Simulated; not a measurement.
# N_i (9-fold void) in Be3N2 (P6_3/mmc), charge +1

Aim: the structure, spin and electronic states of N_i (9-fold void) in Be3N2 (P6_3/mmc) with charge +1. The model is a cell of 120 host atoms with 1 N put in.

Program: an electronic-structure code. Level of theory: plane-wave PAW DFT, PBEsol; relaxation and single points of a defect supercell at fixed charge in a uniform background. Results are calculated unless marked as measured.

## Step 1: Starting point

The cell holds 121 atoms: 72 Be and 49 N. Its edges and angles: a = 9.829 Å, b = 9.829 Å, c = 9.710 Å, α = 90.0°, β = 90.0°, γ = 120.0°. It derives from Be3N2 (space group P6_3/mmc). Nearest the centre at fractional (0.500, 0.833, 0.836): N121 at 0.00 Å, N118 at 1.84 Å, Be107 at 1.84 Å, Be48 at 1.84 Å, N60 at 1.84 Å, N89 at 1.84 Å, Be76 at 1.84 Å, Be97 at 1.84 Å. The cell carries charge +1.

Known beforehand: the electronic dielectric constant, (4.54, 4.54, 5.47), and the static one, (11.71, 11.71, 32.82), from a response run on this crystal (DFPT, PBEsol) at that run's own cell.

The cell's shortest repeat is 9.7 Å.

## Step 2: Relaxation, PBEsol

Each atom starts 0.05 Å or so off its site in a random direction: a symmetric start keeps its symmetry, and would miss off-centre moves and Jahn–Teller distortions. Forces are taken at one point at (¼, ¼, ¼). The cell holds 1 electron fewer than the neutral one, with a uniform background that keeps it neutral on the whole.

A first try with fixed occupations did not converge (100 cycles in all, 43 s). This run has a Fermi–Dirac width of 0.01 eV.

qp1.relax_smeared/input.yaml

```yaml
crystal:
  lattice:
    - [8.51188336, 4.91433815, 0.0]
    - [-8.51188336, 4.91433815, 0.0]
    - [0.0, 0.0, 9.71005664]
  atoms:
    - { symbol: Be, position: [0.0, 0.33333333, 0.07824696] }
    - { symbol: Be, position: [0.16666667, 0.16666667, 0.07824696] }
    - { symbol: Be, position: [0.33333333, 0.0, 0.07824696] }
    - { symbol: Be, position: [0.0, 0.16666667, 0.57824696] }
    - { symbol: Be, position: [0.16666667, 0.0, 0.57824696] }
    - { symbol: Be, position: [0.33333333, 0.33333333, 0.57824696] }
    - { symbol: Be, position: [0.0, 0.16666667, 0.92175304] }
    - { symbol: Be, position: [0.16666667, 0.0, 0.92175304] }
    - { symbol: Be, position: [0.33333333, 0.33333333, 0.92175304] }
    - { symbol: Be, position: [0.0, 0.33333333, 0.42175304] }
    - { symbol: Be, position: [0.16666667, 0.16666667, 0.42175304] }
    - { symbol: Be, position: [0.33333333, 0.0, 0.42175304] }
    - { symbol: Be, position: [0.0, 0.0, 0.25] }
    - { symbol: Be, position: [0.16666667, 0.33333333, 0.25] }
    - { symbol: Be, position: [0.33333333, 0.16666667, 0.25] }
    - { symbol: Be, position: [0.0, 0.0, 0.75] }
    - { symbol: Be, position: [0.16666667, 0.33333333, 0.75] }
    - { symbol: Be, position: [0.33333333, 0.16666667, 0.75] }
    - { symbol: "N", position: [0.0, 0.0, 0.0] }
    - { symbol: "N", position: [0.16666667, 0.33333333, 0.0] }
    - { symbol: "N", position: [0.33333333, 0.16666667, 0.0] }
    - { symbol: "N", position: [0.0, 0.0, 0.5] }
    - { symbol: "N", position: [0.16666667, 0.33333333, 0.5] }
    - { symbol: "N", position: [0.33333333, 0.16666667, 0.5] }
    - { symbol: "N", position: [0.0, 0.33333333, 0.25] }
    - { symbol: "N", position: [0.16666667, 0.16666667, 0.25] }
    - { symbol: "N", position: [0.33333333, 0.0, 0.25] }
    - { symbol: "N", position: [0.0, 0.16666667, 0.75] }
    - { symbol: "N", position: [0.16666667, 0.0, 0.75] }
    - { symbol: "N", position: [0.33333333, 0.33333333, 0.75] }
    - { symbol: Be, position: [0.0, 0.83333333, 0.07824696] }
    - { symbol: Be, position: [0.16666667, 0.66666667, 0.07824696] }
    - { symbol: Be, position: [0.33333333, 0.5, 0.07824696] }
    - { symbol: Be, position: [0.0, 0.66666667, 0.57824696] }
    - { symbol: Be, position: [0.16666667, 0.5, 0.57824696] }
    - { symbol: Be, position: [0.33333333, 0.83333333, 0.57824696] }
    - { symbol: Be, position: [0.0, 0.66666667, 0.92175304] }
    - { symbol: Be, position: [0.16666667, 0.5, 0.92175304] }
    - { symbol: Be, position: [0.33333333, 0.83333333, 0.92175304] }
    - { symbol: Be, position: [0.0, 0.83333333, 0.42175304] }
    - { symbol: Be, position: [0.16666667, 0.66666667, 0.42175304] }
    - { symbol: Be, position: [0.33333333, 0.5, 0.42175304] }
    - { symbol: Be, position: [0.0, 0.5, 0.25] }
    - { symbol: Be, position: [0.16666667, 0.83333333, 0.25] }
    - { symbol: Be, position: [0.33333333, 0.66666667, 0.25] }
    - { symbol: Be, position: [0.0, 0.5, 0.75] }
    - { symbol: Be, position: [0.16666667, 0.83333333, 0.75] }
    - { symbol: Be, position: [0.33333333, 0.66666667, 0.75] }
    - { symbol: "N", position: [0.0, 0.5, 0.0] }
    - { symbol: "N", position: [0.16666667, 0.83333333, 0.0] }
    - { symbol: "N", position: [0.33333333, 0.66666667, 0.0] }
    - { symbol: "N", position: [0.0, 0.5, 0.5] }
    - { symbol: "N", position: [0.16666667, 0.83333333, 0.5] }
    - { symbol: "N", position: [0.33333333, 0.66666667, 0.5] }
    - { symbol: "N", position: [0.0, 0.83333333, 0.25] }
    - { symbol: "N", position: [0.16666667, 0.66666667, 0.25] }
    - { symbol: "N", position: [0.33333333, 0.5, 0.25] }
    - { symbol: "N", position: [0.0, 0.66666667, 0.75] }
    - { symbol: "N", position: [0.16666667, 0.5, 0.75] }
    - { symbol: "N", position: [0.33333333, 0.83333333, 0.75] }
    - { symbol: Be, position: [0.5, 0.33333333, 0.07824696] }
    - { symbol: Be, position: [0.66666667, 0.16666667, 0.07824696] }
    - { symbol: Be, position: [0.83333333, 0.0, 0.07824696] }
    - { symbol: Be, position: [0.5, 0.16666667, 0.57824696] }
    - { symbol: Be, position: [0.66666667, 0.0, 0.57824696] }
    - { symbol: Be, position: [0.83333333, 0.33333333, 0.57824696] }
    - { symbol: Be, position: [0.5, 0.16666667, 0.92175304] }
    - { symbol: Be, position: [0.66666667, 0.0, 0.92175304] }
    - { symbol: Be, position: [0.83333333, 0.33333333, 0.92175304] }
    - { symbol: Be, position: [0.5, 0.33333333, 0.42175304] }
    - { symbol: Be, position: [0.66666667, 0.16666667, 0.42175304] }
    - { symbol: Be, position: [0.83333333, 0.0, 0.42175304] }
    - { symbol: Be, position: [0.5, 0.0, 0.25] }
    - { symbol: Be, position: [0.66666667, 0.33333333, 0.25] }
    - { symbol: Be, position: [0.83333333, 0.16666667, 0.25] }
    - { symbol: Be, position: [0.5, 0.0, 0.75] }
    - { symbol: Be, position: [0.66666667, 0.33333333, 0.75] }
    - { symbol: Be, position: [0.83333333, 0.16666667, 0.75] }
    - { symbol: "N", position: [0.5, 0.0, 0.0] }
    - { symbol: "N", position: [0.66666667, 0.33333333, 0.0] }
    - { symbol: "N", position: [0.83333333, 0.16666667, 0.0] }
    - { symbol: "N", position: [0.5, 0.0, 0.5] }
    - { symbol: "N", position: [0.66666667, 0.33333333, 0.5] }
    - { symbol: "N", position: [0.83333333, 0.16666667, 0.5] }
    - { symbol: "N", position: [0.5, 0.33333333, 0.25] }
    - { symbol: "N", position: [0.66666667, 0.16666667, 0.25] }
    - { symbol: "N", position: [0.83333333, 0.0, 0.25] }
    - { symbol: "N", position: [0.5, 0.16666667, 0.75] }
    - { symbol: "N", position: [0.66666667, 0.0, 0.75] }
    - { symbol: "N", position: [0.83333333, 0.33333333, 0.75] }
    - { symbol: Be, position: [0.5, 0.83333333, 0.07824696] }
    - { symbol: Be, position: [0.66666667, 0.66666667, 0.07824696] }
    - { symbol: Be, position: [0.83333333, 0.5, 0.07824696] }
    - { symbol: Be, position: [0.5, 0.66666667, 0.57824696] }
    - { symbol: Be, position: [0.66666667, 0.5, 0.57824696] }
    - { symbol: Be, position: [0.83333333, 0.83333333, 0.57824696] }
    - { symbol: Be, position: [0.5, 0.66666667, 0.92175304] }
    - { symbol: Be, position: [0.66666667, 0.5, 0.92175304] }
    - { symbol: Be, position: [0.83333333, 0.83333333, 0.92175304] }
    - { symbol: Be, position: [0.5, 0.83333333, 0.42175304] }
    - { symbol: Be, position: [0.66666667, 0.66666667, 0.42175304] }
    - { symbol: Be, position: [0.83333333, 0.5, 0.42175304] }
    - { symbol: Be, position: [0.5, 0.5, 0.25] }
    - { symbol: Be, position: [0.66666667, 0.83333333, 0.25] }
    - { symbol: Be, position: [0.83333333, 0.66666667, 0.25] }
    - { symbol: Be, position: [0.5, 0.5, 0.75] }
    - { symbol: Be, position: [0.66666667, 0.83333333, 0.75] }
    - { symbol: Be, position: [0.83333333, 0.66666667, 0.75] }
    - { symbol: "N", position: [0.5, 0.5, 0.0] }
    - { symbol: "N", position: [0.66666667, 0.83333333, 0.0] }
    - { symbol: "N", position: [0.83333333, 0.66666667, 0.0] }
    - { symbol: "N", position: [0.5, 0.5, 0.5] }
    - { symbol: "N", position: [0.66666667, 0.83333333, 0.5] }
    - { symbol: "N", position: [0.83333333, 0.66666667, 0.5] }
    - { symbol: "N", position: [0.5, 0.83333333, 0.25] }
    - { symbol: "N", position: [0.66666667, 0.66666667, 0.25] }
    - { symbol: "N", position: [0.83333333, 0.5, 0.25] }
    - { symbol: "N", position: [0.5, 0.66666667, 0.75] }
    - { symbol: "N", position: [0.66666667, 0.5, 0.75] }
    - { symbol: "N", position: [0.83333333, 0.83333333, 0.75] }
    - { symbol: "N", position: [0.5, 0.833333, 0.835757] }
  host:
    repeats: [2, 2, 1]
    atoms:
      - { symbol: Be, position: [0.0, 0.66666667, 0.07824696] }
      - { symbol: Be, position: [0.33333333, 0.33333333, 0.07824696] }
      # ... 28 more atoms of the perfect host
total_charge: 1
basis:
  ecutwfc: 420
  xc_grid: 2
hamiltonian:
  xc: pbesol
kpoints:
  mp_grid: { grid: [1, 1, 1], shift: [0.25, 0.25, 0.25] }
scf:
  occupations: { method: fermi_dirac, width: 0.01 }
  max_iter: 100
output:
  forces: true
  charged_corrections:
    epsilon: [4.54, 4.54, 5.47]
    static_epsilon: [11.71, 11.71, 32.82]
    defect_position: [0.5, 0.833333, 0.835757]
relax:
  f_tol: 0.02
  max_steps: 80
  random_displacement: { amplitude: 0.05, seed: 1654 }
checkpoint:
  write: "../qp1.relax_smeared.run"
  compress: false
  write_wavefunctions: true
  write_every: 100000
```

Run with:

```console
$ dft run input.yaml --threads 4 --pin off --max-ram 7536MiB --backend cpu --events-out ev --progress --plain --runs-dir out
```

Numbers of over 12 decimals in the logs are rounded to 6 here.

Output:

```text
[... repeated set-up lines and file paths are left out, and long positions are rounded to six places ...]
Engine: dft, x86_64-unknown-linux-gnu
Pseudopotentials: kind: paw
Pseudopotential: Be, paw, valence charge 2, recommended cutoff 420 eV (normal), Be.paw
Pseudopotential: N, paw, valence charge 5, recommended cutoff 420 eV (normal), N.paw
Functional definition: PBEsol
  exchange = pbesol_x
  correlation = pbesol_c
Crystal: 121 atoms, lattice volume = 812.349 Å³
Basis set: ecut = 420 eV, 15933 PW (Γ), exchange–correlation on 144×144×144 points (8 copies of the dense FFT grid, shifted against one another)
Bands: 315, of which v1, the nominal top of the filled ones, is band 194 counted from 1 (193 counted from 0)
Symmetry: 1 space group operations
k-points: 1
Non-local potential: Be, projectors of the file, l = 0: 2, l = 1: 2, l = 2: 1
Non-local potential: N, projectors of the file, l = 0: 2, l = 1: 2, l = 2: 1
PAW form: soft (Blöchl's): semilocal exchange-correlation on the pseudo side does not see the compensation charge
PAW frozen core: Be, regenerated for the run's functional, and the local potential with it (the file was generated under x = pbe(κ = 0.804, μ = 0.219515), c = pbe(β = 0.066725))
PAW frozen core: N, regenerated for the run's functional, and the local potential with it (the file was generated under x = pbe(κ = 0.804, μ = 0.219515), c = pbe(β = 0.066725))
PAW one-centre angular grid: Be, 110 points (default); XC on 64 Gauss nodes
PAW one-centre angular grid: N, 110 points (default); XC on 64 Gauss nodes
Initial density: superposition of atomic densities (neutral atoms scaled as one to the charged cell's electrons: chi_scale 0, normalization atom), corrected by the library's trained network
Initial wavefunctions: pseudopotential atomic-orbital guess
Functional: x = pbesol(κ = 0.804, μ = 0.123457), c = pbesol(β = 0.046)
SCF iter   1: F=—  HF=-25180.106630 eV  |F-HF|=—  |Δ(HF+E_count)|=         —  Δρ=1.41e-2  dr2=1.44e0  ethr=1.77e-3  ⟨swp⟩=8.0  Hψ=1628  notcnv=0  defer=104
preconditioner: auto → Resta (q_TF=auto, 2.412 Å⁻¹)  ε∞=4.0  [insulator: Δε(μ)=0.082 eV  Ē_g=14.877 eV  σ=0.010 eV  W_gap=0.97  n_scr=198 (ndim 8)  ℏωp=25.7 eV  f_vac=0.000  D(μ)=6.54/eV (n_scr^D=20)  ε∞_Penn≈4.0]
SCF iter   2: F=—  HF=-25180.010180 eV  |F-HF|=—  |Δ(HF+E_count)|=   9.65e-2  Δρ=2.41e-2  dr2=2.88e0  ethr=3.71e-4  ⟨swp⟩=2.0  Hψ=568  notcnv=0  defer=110
SCF iter   3: F=—  HF=-25179.932848 eV  |F-HF|=—  |Δ(HF+E_count)|=   7.73e-2  Δρ=1.23e-2  dr2=7.53e-1  ethr=3.71e-4  ⟨swp⟩=2.0  Hψ=206  notcnv=0  defer=110
SCF iter   4: F=—  HF=-25179.881898 eV  |F-HF|=—  |Δ(HF+E_count)|=   5.10e-2  Δρ=8.15e-3  dr2=3.09e-1  ethr=1.94e-4  ⟨swp⟩=2.0  Hψ=206  notcnv=0  defer=110
SCF iter   5: F=—  HF=-25179.858163 eV  |F-HF|=—  |Δ(HF+E_count)|=   2.37e-2  Δρ=5.60e-3  dr2=1.51e-1  ethr=7.95e-5  ⟨swp⟩=2.0  Hψ=217  notcnv=0  defer=110
SCF iter   6: F=—  HF=-25179.854351 eV  |F-HF|=—  |Δ(HF+E_count)|=   3.81e-3  Δρ=2.50e-3  dr2=3.54e-2  ethr=3.89e-5  ⟨swp⟩=1.0  Hψ=363  notcnv=0  defer=110
SCF iter   7: F=—  HF=-25179.855533 eV  |F-HF|=—  |Δ(HF+E_count)|=   1.18e-3  Δρ=5.54e-3  dr2=1.58e-1  ethr=9.13e-6  ⟨swp⟩=2.0  Hψ=410  notcnv=0  defer=110  recentre
SCF iter   8: F=—  HF=-25179.851754 eV  |F-HF|=—  |Δ(HF+E_count)|=   3.78e-3  Δρ=2.23e-3  dr2=2.55e-2  ethr=9.13e-6  ⟨swp⟩=2.0  Hψ=206  notcnv=0  defer=110
SCF iter   9: F=—  HF=-25179.851289 eV  |F-HF|=—  |Δ(HF+E_count)|=   4.65e-4  Δρ=1.43e-3  dr2=9.40e-3  ethr=6.58e-6  ⟨swp⟩=1.0  Hψ=205  notcnv=0  defer=110
SCF iter  10: F=—  HF=-25179.851054 eV  |F-HF|=—  |Δ(HF+E_count)|=   2.35e-4  Δρ=1.14e-3  dr2=7.58e-3  ethr=2.42e-6  ⟨swp⟩=1.0  Hψ=205  notcnv=0  defer=110
SCF iter  11: F=—  HF=-25179.850957 eV  |F-HF|=—  |Δ(HF+E_count)|=   9.67e-5  Δρ=7.00e-4  dr2=2.93e-3  ethr=1.95e-6  ⟨swp⟩=1.0  Hψ=205  notcnv=0  defer=110
SCF iter  12: F=—  HF=-25179.850912 eV  |F-HF|=—  |Δ(HF+E_count)|=   4.55e-5  Δρ=2.81e-4  dr2=4.83e-4  ethr=7.54e-7  ⟨swp⟩=1.0  Hψ=205  notcnv=0  defer=110
SCF iter  13: F=—  HF=-25179.850904 eV  |F-HF|=—  |Δ(HF+E_count)|=   7.71e-6  Δρ=6.33e-5  dr2=2.84e-5  ethr=1.24e-7  ⟨swp⟩=1.0  Hψ=205  notcnv=0  defer=110
SCF iter  14: F=—  HF=-25179.850904 eV  |F-HF|=—  |Δ(HF+E_count)|=   1.59e-7  Δρ=7.55e-5  dr2=1.62e-5  ethr=7.31e-9  ⟨swp⟩=1.0  Hψ=205  notcnv=0  defer=110
SCF iter  15: F=-25179.850902 eV  HF=-25179.850904 eV  |F-HF|=1.33e-6  |Δ(HF+E_count)|=   6.19e-7  Δρ=1.08e-5  dr2=1.47e-6  ethr=2.58e-9  ⟨swp⟩=3.0  Hψ=515  notcnv=0
SCF 1 converged in 15 iterations: F = -25179.850902 eV  dr2 = 1.47e-6
  greatest PAW one-centre occupation: 0.876 electrons in one spin orbital (limit 2), on the N atom at site 120 (counted from 0), in its partial waves of l = 0
relax step   1: F+E_penalty+E_count = -25179.85090230 eV  Δ(F+E_penalty+E_count) = +0.000e0 eV  max|allowed force component| = 4.121e0 eV/Å  Δτ_max = 0.0000 Å  (15 SCF iters, dr2 threshold 1.00e-5 eV, accepted)
[...]
relax step   2: F+E_penalty+E_count = -25182.98403172 eV  Δ(F+E_penalty+E_count) = -3.133e0 eV  max|allowed force component| = 2.931e0 eV/Å  Δτ_max = 0.0885 Å  (12 SCF iters, dr2 threshold 1.00e-4 eV, accepted)
[...]
relax step  12: F+E_penalty+E_count = -25189.10618782 eV  Δ(F+E_penalty+E_count) = -4.029e-2 eV  max|allowed force component| = 3.306e-1 eV/Å  Δτ_max = 0.0932 Å  (6 SCF iters, dr2 threshold 1.00e-4 eV, accepted)
relax step  13: F+E_penalty+E_count = -25189.13550869 eV  Δ(F+E_penalty+E_count) = -2.932e-2 eV  max|allowed force component| = 1.067e-1 eV/Å  Δτ_max = 0.0531 Å  (6 SCF iters, dr2 threshold 6.83e-6 eV, accepted)
relax step  14: F+E_penalty+E_count = -25189.13676867 eV  Δ(F+E_penalty+E_count) = -1.260e-3 eV  max|allowed force component| = 2.171e-1 eV/Å  Δτ_max = 0.0322 Å  (6 SCF iters, dr2 threshold 7.11e-7 eV, accepted)
relax step  15: F+E_penalty+E_count = -25189.14375586 eV  Δ(F+E_penalty+E_count) = -6.987e-3 eV  max|allowed force component| = 8.921e-2 eV/Å  Δτ_max = 0.0220 Å  (6 SCF iters, dr2 threshold 4.91e-6 eV, accepted)
relax step  16: F+E_penalty+E_count = -25189.14447120 eV  Δ(F+E_penalty+E_count) = -7.153e-4 eV  max|allowed force component| = 9.249e-2 eV/Å  Δτ_max = 0.0258 Å  (6 SCF iters, dr2 threshold 1.34e-6 eV, accepted)
relax step  17: F+E_penalty+E_count = -25189.14572922 eV  Δ(F+E_penalty+E_count) = -1.258e-3 eV  max|allowed force component| = 5.386e-2 eV/Å  Δτ_max = 0.0123 Å  (6 SCF iters, dr2 threshold 1.44e-6 eV, accepted)
relax step  18: F+E_penalty+E_count = -25189.14587371 eV  Δ(F+E_penalty+E_count) = -1.445e-4 eV  max|allowed force component| = 4.295e-2 eV/Å  Δτ_max = 0.0034 Å  (6 SCF iters, dr2 threshold 9.84e-7 eV, accepted)
relax step  19: F+E_penalty+E_count = -25189.14600974 eV  Δ(F+E_penalty+E_count) = -1.360e-4 eV  max|allowed force component| = 1.025e-2 eV/Å  Δτ_max = 0.0024 Å  (6 SCF iters, dr2 threshold 6.26e-7 eV, accepted)
[...]
relax step  20: F+E_penalty+E_count = -25189.14600974 eV  Δ(F+E_penalty+E_count) = -6.912e-11 eV  max|allowed force component| = 1.025e-2 eV/Å  Δτ_max = 0.0000 Å  (7 SCF iters, accepted)
NSCF: frozen V_eff on 1 k-points
the band table was solved once a step of the walk had ended and its energy, with any forces and stress, was formed, with the checks that follow a solve (1480 applications of the Hamiltonian). They found nothing against the state; [...]
SCF converged after 7 iterations
Free energy (F): -25189.146010 eV
Harris-Foulkes:  -25189.146010 eV  (|F-HF|=1.82e-11)
Internal energy: -25189.146010 eV  (E = F + TS)
E sigma→0 (E₀):  -25189.146010 eV
Fermi energy:    9.126824 eV
--- Per-component energies (eV) ---
  E_band       = 688.478593
  E_kinetic    = 8105.279050
  E_local      = -9958.907870  (includes V_loc(G=0)·N_el)
  E_nonlocal   = 2569.346784
  E_hartree    = 3168.880625
  E_xc         = -4390.135149
  E_vxc        = -5302.987034  (∫ρ·V_xc dr)
  E_paw        = -10144.461720  (= ΣΔE_a)
  E_vpaw       = -1062.018256  (= ΣTr[D̂ρ^β])
  E_aug_tail   = 0.004719  (compensation charges beyond the density's cutoff)
  E_ewald      = -14541.215547
  E_core_change = 2.063098  (= ΣΔE_core)
  E_smearing   = -0.000000  (= −TS)
  E_closure    = 0.000000  (closes the sum)
  E_deformation_potential = 18.821189  (in the stress; not in F)
  Σ components = -25189.146010   (vs F -25189.146010, Δ=0.00e0)
--- Forces (eV/Å), atoms counted from 1 ---
  atom   1  Be     0.00008165    -0.00020153     0.00027682
  atom   2  Be     0.00024401    -0.00013889     0.00012055
  [... 36 atoms left out ...]
  atom  39  Be    -0.00031894    -0.00009812    -0.00132834
  [... 8 atoms left out ...]
  atom  48  Be    -0.00039620    -0.00093239    -0.00039605
  [... 11 atoms left out ...]
  atom  60  N      0.00044872     0.00078379     0.00101792
  [... 7 atoms left out ...]
  atom  68  Be    -0.00030945     0.00078371    -0.00246815
  [... 7 atoms left out ...]
  atom  76  Be    -0.00064355     0.00182113    -0.00178619
  [... 12 atoms left out ...]
  atom  89  N     -0.00648142    -0.00761404    -0.01001848
  [... 7 atoms left out ...]
  atom  97  Be     0.00010679    -0.00049104     0.00042480
  [... 9 atoms left out ...]
  atom 107  Be    -0.00244386    -0.00002314     0.00196201
  [... 10 atoms left out ...]
  atom 118  N      0.00161593    -0.00223110    -0.00010004
  [... 2 atoms left out ...]
  atom 121  N      0.00364946     0.00314090     0.01025020
  max |Σ_I F_I| component: 2.25e-5 eV/Å
--- Charged-cell corrections in eV (Makov–Payne, q = +1.000 e, ε = [11.710, 11.710, 32.820]) ---
  F (periodic)     = -25189.146010  (uncorrected; the corrections below are reported, never added to it)
  E_corr1          = +0.124288  (monopole, q²α_M/2ε̄L, of the cell on which ε is isotropic)
  F Makov-Payne    = -25189.021722  (F + E_corr1; no measured alignment; for a localised charge, not one spread in a band: unchecked)
  no potential alignment in this run, which stands beside a crystal: run the host's input off dft write-host-input, and read the two finished runs by dft place-levels (neither reads a slab, a wire or a sheet, whose cell leaves a vacuum)
--- Band table (eV) ---
  k-point 0: bands = ["-12.5360", "-8.1011", "-7.8471", "-7.8246", [... 307 left out ...] "19.6185", "19.7064", "19.7147", "19.7515"]
--- Relaxed structure (20 steps of the walk, 20 accepted, 0 SCFs on fresh bases) ---
  F+E_penalty+E_count = -25189.14600974 eV   max|allowed force component| = 1.025e-2 eV/Å
  atoms:
    - { symbol: Be, position: [-0.006992, 0.326740, 0.077260] }
    - { symbol: Be, position: [0.169078, 0.163671, 0.079446] }
    [... 36 atoms left out ...]
    - { symbol: Be, position: [0.336912, 0.837933, 0.922191] }
    [... 8 atoms left out ...]
    - { symbol: Be, position: [0.330264, 0.661473, 0.765551] }
    [... 11 atoms left out ...]
    - { symbol: N, position: [0.333965, 0.830619, 0.748948] }
    [... 7 atoms left out ...]
    - { symbol: Be, position: [0.657157, -0.013680, 0.953105] }
    [... 7 atoms left out ...]
    - { symbol: Be, position: [0.487481, -0.002082, 0.710039] }
    [... 12 atoms left out ...]
    - { symbol: N, position: [0.707567, 0.055106, 0.710789] }
    [... 7 atoms left out ...]
    - { symbol: Be, position: [0.500057, 0.659928, 0.921710] }
    [... 9 atoms left out ...]
    - { symbol: Be, position: [0.650143, 0.799029, 0.719842] }
    [... 10 atoms left out ...]
    - { symbol: N, position: [0.486241, 0.645350, 0.748765] }
    [... 2 atoms left out ...]
    - { symbol: N, position: [0.638247, 0.940224, 0.792894] }
```

The job ended after 2.6 min (4 threads of Intel Xeon Platinum 8488C (Sapphire Rapids), shared host; peak memory 1.8 GiB).

(Continued in part 2 of 2.)

[Logs are printed without paths, hosts, clocks, repeated set-up lines and the standing remarks that a program may print on its own settings, such as how far it seeks lower states.]

[Hosts, paths, dates, database ids (printed as entryN), source tags and the programs' standing remarks are cut or masked in the printed files.]

[A defect's name tells the site on which it was built; relaxed atoms can leave that site.]

[For some hosts the program warned that the k-mesh of the response run may be too coarse for force constants and the static dielectric constant; such warnings are not shown here.]
